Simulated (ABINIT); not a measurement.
## PbI2 (P-3m1): G0W0 in ABINIT against the wavefunction cutoff in GW

How does the gap of PbI2 (P-3m1) converge in the wavefunction cutoff in GW?

Method: PBE and many-body steps on it, plane waves, in ABINIT 10.8.3.

### Step 1. The structure

The structure is trigonal, space group P-3m1 (No. 164). The conventional cell has a = 4.555 Å, b = 4.555 Å, c = 6.977 Å, α = 90.00°, β = 90.00°, γ = 120.00°. Nearest to Pb lie 6 I at 3.21 Å. I has 3 Pb at 3.21 Å nearest. Farther neighbours and most contacts between anions are not listed.

The cell and positions come from the Crystallography Open Database and are kept as given unless a step says otherwise. Spin-orbit coupling is left out unless a step names it.

### Step 2. Screening, 3×3×2 mesh, 108 bands, screening to 130.6 eV

This step: ABINIT 10.8.3; RPA screening on PBE, plane waves, norm-conserving pseudopotentials.

The RPA dielectric matrix is built and inverted for each q.

File run.abi:

```
acell 3*1.0 Angstrom
rprim 
  4.554999999978 0.000000000005 0.000000000000
  -2.277499999993 3.944745714217 0.000000000000
  0.000000000000 0.000000000000 6.977000000000
ntypat 2
znucl 82 53
natom 3
typat 1 2 2
xred 
  0.000000000000 0.000000000000 0.000000000000
  0.333333333333 0.666666666667 0.265000000000
  0.666666666667 0.333333333333 0.735000000000
pp_dirpath "pseudos"
pseudos "Pb.upf, I.upf"
ecut 31
ngkpt 3 3 2
nshiftk 1
shiftk 0 0 0
kptopt 1
chksymbreak 0
istwfk *1
occopt 1
irdwfk 1
optdriver 3
nband 108
ecuteps 4.8
inclvkb 2
awtr 1
symchi 1
ecutwfn 9.3
indata_prefix "in"
outdata_prefix "out"
tmpdata_prefix "tmp"
```

The run is started by

```sh
$ OMP_NUM_THREADS=1 mpirun -n 4 abinit run.abi > log
```

The log of the run:

```text
.Version 10.8.3 of ABINIT. v10.8.2 released Aug 2026.

 Symmetries : space group P-3 m 1 (#164); Bravais hP (primitive hexag.)
[... echo of the input left out ...]
== DATASET  1 ==================================================================
-   mpi_nproc: 4, omp_nthreads: 1 (-1 if OMP is not activated)

--- !DatasetInfo
iteration_state: {dtset: 1, }
dimensions: {natom: 3, nkpt: 6, mband: 108, nsppol: 1, nspinor: 1, nspden: 1, mpw: 1160, }
cutoff_energies: {ecut:   9.3, pawecutdg:  -1.0, }
electrons: {nelect:   2.80000000E+01, charge:   0.00000000E+00, occopt:   1.00000000E+00, tsmear:   1.00000000E-02, }

 SCREENING: Calculation of the susceptibility and dielectric matrices

 Based on a program developped by R.W. Godby, V. Olevano, G. Onida, and L. Reining.
 Incorporated in ABINIT by V. Olevano, G.-M. Rignanese, and M. Torrent.
.Using double precision arithmetic ; gwpc =  8

[... cell and pseudopotentials left out ...]
--------------------------------------------------------------------------------

 ==== K-mesh for the wavefunctions ====
 Number of points in the irreducible wedge :     6
[... list of points left out ...]
 Together with 12 symmetry operations and time-reversal symmetry
 yields    18 points in the full Brillouin Zone.

 ==== Q-mesh for the screening function ====
 Number of points in the irreducible wedge :     6
[... list of points left out ...]
 Together with 12 symmetry operations and time-reversal symmetry
 yields    18 points in the full Brillouin Zone.

 setmesh: FFT mesh size selected  =    18x   18x   32
          total number of points  =        10368

 vcoul_init : cutoff-mode = AUXILIARY_FUNCTION
 q-points for optical limit:   1
     1)      0.000010    0.000020    0.000030

- screening: taking advantage of time-reversal symmetry
- Maximum band index for partially occupied states nbvw = 14
- Remaining bands to be divided among processors   nbcw = 94
- Number of bands treated by each node ~23

 Number of electrons calculated from density =   27.7112; Expected =   28.0000
 average of density, n =  0.032755
 r_s =    1.9388
 omega_plasma =   17.4581 [eV]

 calculating chi0 at frequencies [eV] :
  1    0.000000E+00    0.000000E+00
  2    0.000000E+00    1.745810E+01

--------------------------------------------------------------------------------
  q-point number  1        q = ( 0.000000, 0.000000, 0.000000) [r.l.u.]
--------------------------------------------------------------------------------
[... chi0 elements left out ...]
 For q-point:  0.000010 0.000020 0.000030
  dielectric constant =   6.1343
  dielectric constant without local fields =   7.6712

  Average fulfillment of the sum rule on Im[epsilon] for q-point    1 :     82.66  [%]
[... wings left out ...]
  q-point number  2        q = ( 0.333333, 0.000000, 0.000000) [r.l.u.]
--------------------------------------------------------------------------------
[... chi0 elements left out ...]
  Average fulfillment of the sum rule on Im[epsilon] for q-point    2 :     92.17  [%]

 [... 4 further q-points ...]
```

It took 16 s on 4 MPI ranks of Arm Neoverse V1, shared host; peak memory 0.43 GiB; 62 s of CPU time.

This step gave:

```yaml
eps_infinity_with_local_fields_on_this_mesh_along_the_program_s_q_direction: 6.134
the_same_without_local_fields: 7.671
plasma_frequency: 17.46 eV
plane_waves_in_the_screening_matrix: 439
```

Local fields lower ε∞ by 20 %. On a Γ-centred mesh this coarse the value itself is usually too large, while a short band sum pulls it down.

### Step 3. 9.3 Ha

This step: G0W0 on PBE, plane waves, norm-conserving pseudopotentials.

run.abi: that of step 2 with these lines changed.

```diff
@@ -24,8 +24,17 @@
 irdwfk 1
-optdriver 3
+optdriver 4
 nband 108
+gwcalctyp 0
+ecutsigx 9.3
+symsigma 1
+nkptgw 2
+kptgw 
+  0.0000000000 0.0000000000 0.5000000000
+  0.0000000000 0.0000000000 0.0000000000
+bdgw 
+  12 17
+  12 17
 ecuteps 4.8
-inclvkb 2
-awtr 1
-symchi 1
+irdscr 1
+ppmodel 1
 ecutwfn 9.3
```

The log of the run:

```text
.Version 10.8.3 of ABINIT. v10.8.2 released Aug 2026.

 Symmetries : space group P-3 m 1 (#164); Bravais hP (primitive hexag.)
[... echo of the input left out ...]
== DATASET  1 ==================================================================
-   mpi_nproc: 4, omp_nthreads: 1 (-1 if OMP is not activated)

--- !DatasetInfo
iteration_state: {dtset: 1, }
dimensions: {natom: 3, nkpt: 6, mband: 108, nsppol: 1, nspinor: 1, nspden: 1, mpw: 1160, }
cutoff_energies: {ecut:   9.3, pawecutdg:  -1.0, }
electrons: {nelect:   2.80000000E+01, charge:   0.00000000E+00, occopt:   1.00000000E+00, tsmear:   1.00000000E-02, }

 SIGMA: Calculation of the GW corrections

 Based on a program developped by R.W. Godby, V. Olevano, G. Onida, and L. Reining.
 Incorporated in ABINIT by V. Olevano, G.-M. Rignanese, and M. Torrent.
.Using double precision arithmetic ; gwpc =  8

[... cell and pseudopotentials left out ...]
--------------------------------------------------------------------------------

 ==== K-mesh for the wavefunctions ====
 Number of points in the irreducible wedge :     6
[... list of points left out ...]
 Together with 12 symmetry operations and time-reversal symmetry
 yields    18 points in the full Brillouin Zone.

 ==== Q-mesh for screening function ====
 Number of points in the irreducible wedge :     6
[... list of points left out ...]
 Together with 12 symmetry operations and time-reversal symmetry
 yields    18 points in the full Brillouin Zone.

 vcoul_init : cutoff-mode = AUXILIARY_FUNCTION
 q-points for optical limit:   1
     1)      0.000010    0.000020    0.000030
 setmesh: FFT mesh size selected  =    24x   24x   40
          total number of points  =        23040

 Number of electrons calculated from density =   27.7112; Expected =   28.0000
 average of density, n =  0.032755
 r_s =    1.9388
 omega_plasma =   17.4581 [eV]

 === KS Band Gaps ===
  >>>> For spin  1
   Minimum direct gap =   2.2206 [eV], located at k-point      :   0.0000  0.0000  0.5000
   Fundamental gap    =   2.2206 [eV], Top of valence bands at :   0.0000  0.0000  0.5000
                                       Bottom of conduction at :   0.0000  0.0000  0.5000
 SIGMA fundamental parameters:
 PLASMON POLE MODEL  1
 number of plane-waves for SigmaX                 1129
 number of plane-waves for SigmaC and W            439
 number of plane-waves for wavefunctions          1129
 number of bands                                   108
 number of independent spin polarizations            1
 number of spinorial components                      1
 number of k-points in IBZ                           6
 number of q-points in IBZ                           6
 number of symmetry operations                      12
 number of k-points in BZ                           18
 number of q-points in BZ                           18
 number of frequencies for dSigma/dE                 9
 frequency step for dSigma/dE [eV]                0.25
 number of omega for Sigma on real axis              0
 max omega for Sigma on real axis  [eV]           0.00
 zcut for avoiding poles [eV]                     0.10

 EPSILON^-1 parameters (SCR file):
 dimension of the eps^-1 matrix on file            439
 dimension of the eps^-1 matrix used               439
 number of plane-waves for wavefunctions          1129
 number of bands                                   108
 number of q-points in IBZ                           6
 number of frequencies                               2
 number of real frequencies                          1
 number of imag frequencies                          1

 matrix elements of self-energy operator (all in [eV])

 Perturbative Calculation

--- !SelfEnergy_ee
iteration_state: {dtset: 1, }
kpoint     : [   0.000,    0.000,    0.500, ]
spin       : 1
KS_gap     :    2.221
QP_gap     :    2.801
Delta_QP_KS:    0.581
data: !SigmaeeData |
     Band     E0 <VxcDFT>   SigX SigC(E0)      Z dSigC/dE  Sig(E)    E-E0       E
       12   0.543 -11.429 -13.973   2.080   0.780  -0.283 -11.791  -0.363   0.181
       13   0.543 -11.429 -13.973   2.080   0.780  -0.283 -11.791  -0.363   0.181
       14   1.299 -11.849 -13.774   1.494   0.788  -0.269 -12.189  -0.339   0.960
       15   3.520  -8.927  -5.818  -2.811   0.811  -0.233  -8.685   0.242   3.762
       16   4.474  -9.993  -6.972  -2.669   0.804  -0.244  -9.710   0.283   4.756
       17   4.474  -9.993  -6.972  -2.669   0.804  -0.244  -9.710   0.283   4.756

--- !SelfEnergy_ee
iteration_state: {dtset: 1, }
kpoint     : [   0.000,    0.000,    0.000, ]
spin       : 1
KS_gap     :    3.170
QP_gap     :    3.850
Delta_QP_KS:    0.680
data: !SigmaeeData |
     Band     E0 <VxcDFT>   SigX SigC(E0)      Z dSigC/dE  Sig(E)    E-E0       E
[...]
15   3.762  -9.095  -5.939  -2.801   0.808  -0.238  -8.809   0.286   4.048
       16   4.664 -10.182  -7.087  -2.707   0.802  -0.248  -9.871   0.310   4.974
       17   4.664 -10.182  -7.087  -2.707   0.802  -0.248  -9.871   0.310   4.974

== END DATASET(S) ==============================================================
================================================================================

 -outvars: echo values of variables after computation  --------
           etotal      0.0000000000E+00
            nband         108
             nkpt           6
          spgroup         164
 [... the other variables as echoed above ...]

 Calculation completed.
```

Wall time 20 s (4 MPI ranks); peak memory 0.65 GiB.

This step gave:

```
G0W0 gap on the points computed              : 2.802 eV
starting gap on the mesh                     : 2.221 eV
k of the valence top                         : 0, 0, 0.5
k of the conduction bottom                   : 0, 0, 0.5
Z at the valence top                         : 0.788
Z at the conduction bottom                   : 0.811
least direct G0W0 gap on the computed points : 2.802 eV
```

### Step 4. Screening, 3×3×2 mesh, 108 bands, screening to 130.6 eV

This step: RPA screening on PBE, plane waves, norm-conserving pseudopotentials.

run.abi: that of step 3 with these lines changed.

```diff
@@ -24,18 +24,9 @@
 irdwfk 1
-optdriver 4
+optdriver 3
 nband 108
-gwcalctyp 0
-ecutsigx 9.3
-symsigma 1
-nkptgw 2
-kptgw 
-  0.0000000000 0.0000000000 0.5000000000
-  0.0000000000 0.0000000000 0.0000000000
-bdgw 
-  12 17
-  12 17
 ecuteps 4.8
-irdscr 1
-ppmodel 1
-ecutwfn 9.3
+inclvkb 2
+awtr 1
+symchi 1
+ecutwfn 15.5
 indata_prefix "in"
```

The log of the run:

```text
.Version 10.8.3 of ABINIT. v10.8.2 released Aug 2026.

 Symmetries : space group P-3 m 1 (#164); Bravais hP (primitive hexag.)
[... echo of the input left out ...]
== DATASET  1 ==================================================================
-   mpi_nproc: 4, omp_nthreads: 1 (-1 if OMP is not activated)

--- !DatasetInfo
iteration_state: {dtset: 1, }
dimensions: {natom: 3, nkpt: 6, mband: 108, nsppol: 1, nspinor: 1, nspden: 1, mpw: 2484, }
cutoff_energies: {ecut:  15.5, pawecutdg:  -1.0, }
electrons: {nelect:   2.80000000E+01, charge:   0.00000000E+00, occopt:   1.00000000E+00, tsmear:   1.00000000E-02, }

 SCREENING: Calculation of the susceptibility and dielectric matrices

 Based on a program developped by R.W. Godby, V. Olevano, G. Onida, and L. Reining.
 Incorporated in ABINIT by V. Olevano, G.-M. Rignanese, and M. Torrent.
.Using double precision arithmetic ; gwpc =  8

[... cell and pseudopotentials left out ...]
--------------------------------------------------------------------------------

 ==== K-mesh for the wavefunctions ====
 Number of points in the irreducible wedge :     6
[... list of points left out ...]
 Together with 12 symmetry operations and time-reversal symmetry
 yields    18 points in the full Brillouin Zone.

 ==== Q-mesh for the screening function ====
 Number of points in the irreducible wedge :     6
[... list of points left out ...]
 Together with 12 symmetry operations and time-reversal symmetry
 yields    18 points in the full Brillouin Zone.

 setmesh: FFT mesh size selected  =    24x   24x   40
          total number of points  =        23040

 vcoul_init : cutoff-mode = AUXILIARY_FUNCTION
 q-points for optical limit:   1
     1)      0.000010    0.000020    0.000030

- screening: taking advantage of time-reversal symmetry
- Maximum band index for partially occupied states nbvw = 14
- Remaining bands to be divided among processors   nbcw = 94
- Number of bands treated by each node ~23

 Number of electrons calculated from density =   27.9889; Expected =   28.0000
 average of density, n =  0.033084
 r_s =    1.9324
 omega_plasma =   17.5453 [eV]

 calculating chi0 at frequencies [eV] :
  1    0.000000E+00    0.000000E+00
  2    0.000000E+00    1.754534E+01

--------------------------------------------------------------------------------
  q-point number  1        q = ( 0.000000, 0.000000, 0.000000) [r.l.u.]
--------------------------------------------------------------------------------
[... chi0 elements left out ...]
 For q-point:  0.000010 0.000020 0.000030
  dielectric constant =   6.1301
  dielectric constant without local fields =   7.6660

  Average fulfillment of the sum rule on Im[epsilon] for q-point    1 :     82.59  [%]
[... wings left out ...]
  q-point number  2        q = ( 0.333333, 0.000000, 0.000000) [r.l.u.]
--------------------------------------------------------------------------------
[... chi0 elements left out ...]
  Average fulfillment of the sum rule on Im[epsilon] for q-point    2 :     91.79  [%]

 [... 4 further q-points ...]
```

Wall time 22 s (4 MPI ranks); peak memory 0.65 GiB; 89 s of CPU time.

This step gave:

```
ε∞ with local fields, on this mesh, along the program's q direction : 6.130
the same without local fields                                       : 7.666
plasma frequency                                                    : 17.55 eV
plane waves in the screening matrix                                 : 439
```

### Step 5. 15.5 Ha

The self-energy is evaluated for the states that the input lists, and the levels follow from it, in one-shot runs by the linearised quasiparticle equation.

This step: G0W0 on PBE, plane waves, norm-conserving pseudopotentials.

run.abi: that of step 4 with these lines changed.

```diff
@@ -24,8 +24,17 @@
 irdwfk 1
-optdriver 3
+optdriver 4
 nband 108
+gwcalctyp 0
+ecutsigx 15.5
+symsigma 1
+nkptgw 2
+kptgw 
+  0.0000000000 0.0000000000 0.5000000000
+  0.0000000000 0.0000000000 0.0000000000
+bdgw 
+  12 17
+  12 17
 ecuteps 4.8
-inclvkb 2
-awtr 1
-symchi 1
+irdscr 1
+ppmodel 1
 ecutwfn 15.5
```

The log of the run:

```text
.Version 10.8.3 of ABINIT. v10.8.2 released Aug 2026.

 Symmetries : space group P-3 m 1 (#164); Bravais hP (primitive hexag.)
[... echo of the input left out ...]
== DATASET  1 ==================================================================
-   mpi_nproc: 4, omp_nthreads: 1 (-1 if OMP is not activated)

--- !DatasetInfo
iteration_state: {dtset: 1, }
dimensions: {natom: 3, nkpt: 6, mband: 108, nsppol: 1, nspinor: 1, nspden: 1, mpw: 2484, }
cutoff_energies: {ecut:  15.5, pawecutdg:  -1.0, }
electrons: {nelect:   2.80000000E+01, charge:   0.00000000E+00, occopt:   1.00000000E+00, tsmear:   1.00000000E-02, }

 SIGMA: Calculation of the GW corrections

 Based on a program developped by R.W. Godby, V. Olevano, G. Onida, and L. Reining.
 Incorporated in ABINIT by V. Olevano, G.-M. Rignanese, and M. Torrent.
.Using double precision arithmetic ; gwpc =  8

[... cell and pseudopotentials left out ...]
--------------------------------------------------------------------------------

 ==== K-mesh for the wavefunctions ====
 Number of points in the irreducible wedge :     6
[... list of points left out ...]
 Together with 12 symmetry operations and time-reversal symmetry
 yields    18 points in the full Brillouin Zone.

 ==== Q-mesh for screening function ====
 Number of points in the irreducible wedge :     6
[... list of points left out ...]
 Together with 12 symmetry operations and time-reversal symmetry
 yields    18 points in the full Brillouin Zone.

 vcoul_init : cutoff-mode = AUXILIARY_FUNCTION
 q-points for optical limit:   1
     1)      0.000010    0.000020    0.000030
 setmesh: FFT mesh size selected  =    27x   27x   48
          total number of points  =        34992

 Number of electrons calculated from density =   27.9889; Expected =   28.0000
[...]
number of omega for Sigma on real axis              0
 max omega for Sigma on real axis  [eV]           0.00
 zcut for avoiding poles [eV]                     0.10

 EPSILON^-1 parameters (SCR file):
 dimension of the eps^-1 matrix on file            439
 dimension of the eps^-1 matrix used               439
 number of plane-waves for wavefunctions          2453
 number of bands                                   108
 number of q-points in IBZ                           6
 number of frequencies                               2
 number of real frequencies                          1
 number of imag frequencies                          1

 matrix elements of self-energy operator (all in [eV])

 Perturbative Calculation

--- !SelfEnergy_ee
iteration_state: {dtset: 1, }
kpoint     : [   0.000,    0.000,    0.500, ]
spin       : 1
KS_gap     :    2.221
QP_gap     :    2.799
Delta_QP_KS:    0.578
data: !SigmaeeData |
     Band     E0 <VxcDFT>   SigX SigC(E0)      Z dSigC/dE  Sig(E)    E-E0       E
       12   0.543 -11.450 -14.013   2.082   0.779  -0.283 -11.825  -0.375   0.168
       13   0.543 -11.450 -14.013   2.082   0.779  -0.283 -11.825  -0.375   0.168
       14   1.299 -11.856 -13.769   1.493   0.788  -0.270 -12.187  -0.331   0.968
[...]
--- !SelfEnergy_ee
iteration_state: {dtset: 1, }
kpoint     : [   0.000,    0.000,    0.000, ]
spin       : 1
KS_gap     :    3.170
QP_gap     :    3.860
Delta_QP_KS:    0.690
data: !SigmaeeData |
     Band     E0 <VxcDFT>   SigX SigC(E0)      Z dSigC/dE  Sig(E)    E-E0       E
[...]
16   4.664 -10.190  -7.064  -2.716   0.802  -0.247  -9.862   0.328   4.992
       17   4.664 -10.190  -7.064  -2.716   0.802  -0.247  -9.862   0.328   4.992

== END DATASET(S) ==============================================================
================================================================================

 -outvars: echo values of variables after computation  --------
           etotal      0.0000000000E+00
            nband         108
             nkpt           6
          spgroup         164
 [... the other variables as echoed above ...]

 Calculation completed.
```

Run time: 20 s. Hardware: 4 MPI ranks; peak memory 0.82 GiB; 81 s of CPU time.

Numbers from this step:

* G0W0 gap on the points computed: 2.799 eV
* starting gap on the mesh: 2.221 eV
* k of the valence top: 0, 0, 0.5
* k of the conduction bottom: 0, 0, 0.5
* Z at the valence top: 0.788
* Z at the conduction bottom: 0.811
* least direct G0W0 gap on the computed points: 2.799 eV

The gap on the mesh goes from 2.22 eV to 2.80 eV, a correction of +0.58 eV.

(Part 1 of 2 ends here.)

[Paths, hosts, dates, memory and timing lines, banners, echoed tables and standing remarks are left out of the program output.]

[Logs are printed without paths, hosts, clocks, repeated set-up lines and the standing remarks that a program may print on its own settings, such as how far it seeks lower states.]

[Runs of the session that timed out or met a known fault of the program may be left out.]

[Hosts, paths, dates, database ids (printed as entryN), source tags and the programs' standing remarks are cut or masked in the printed files.]

[G0W0 gaps are taken among the corrected bands and points alone; a level outside them can change the order at an edge.]

[Where the unnamed code stands beside ABINIT at settings called matched, ABINIT's density can come from a denser mesh and the files from another edition; pairs whose starting gaps differed by over 0.03 eV were left out, so agreement reads better than it is.]
